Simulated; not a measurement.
# Calculated records

## MnSn2 (I4/mcm): relaxation for a chemical potential

Symmetry: I4/mcm, No. 140, tetragonal system. The conventional cell has a = 6.797 Å, b = 6.797 Å, c = 5.603 Å, α = 90.00°, β = 90.00°, γ = 90.00°. Nearest to Mn lie 2 Mn at 2.80 Å and 8 Sn at 2.90 Å. Nearest to Sn lie 4 Mn at 2.90 Å and 1 Sn at 3.15 Å. Farther neighbours are not listed.

```
Mn Sn
1.0
    -3.39830    3.39830    2.80162
     3.39830   -3.39830    2.80162
     3.39830    3.39830   -2.80162
Mn Sn
2 4
Direct
  0.75000 0.75000 0.00000
  0.25000 0.25000 0.00000
  0.66398 0.16398 0.82796
  0.33602 0.83602 0.17204
  0.83602 0.66398 0.50000
  0.16398 0.33602 0.50000
```

| Item | Value |
| --- | --- |
| method | plane-wave PAW DFT, r2SCAN; relaxation of a reference phase for chemical potentials; PAW set soft_1 |
| program | unnamed code |
| settings | cutoff 500 eV, 9×9×9 k-mesh, smearing width 0.05 eV, PAW set soft 1, starting moments 4 4 0 0 0 0 μB |
| cost | 1 run, 4.9 min in all on 4 threads of Arm Neoverse V2, shared host (the runs of this entry) |
| notes | In doubt: warnings of the run leave room for a lower electronic state, so energies may not be the lowest and differences between runs may mislead. The run is spin-polarised, with a total moment of 7.02 μB a cell (absolute 8.48). The program’s warnings: other magnetic order. |
| formation energy from Mn (gamma-Mn, layered antiferromagnet) and Sn (alpha-Sn (diamond)) | 0.026 eV/atom |
| volume per atom, start and end | 19.82 and 21.57 Å³ |
| cell vectors at the end, lengths | 5.563, 5.563, 5.563 Å |
| total moment per atom | 1.17 μB |

The cell grew by 8.8 % in volume. The energy per atom is on the program's own zero and has a meaning only in differences between runs alike.

[Logs are printed without paths, hosts, clocks, repeated set-up lines and the standing remarks that a program may print on its own settings, such as how far it seeks lower states.]

[Hosts, paths, dates, database ids (printed as entryN), source tags and the programs' standing remarks are cut or masked in the printed files.]
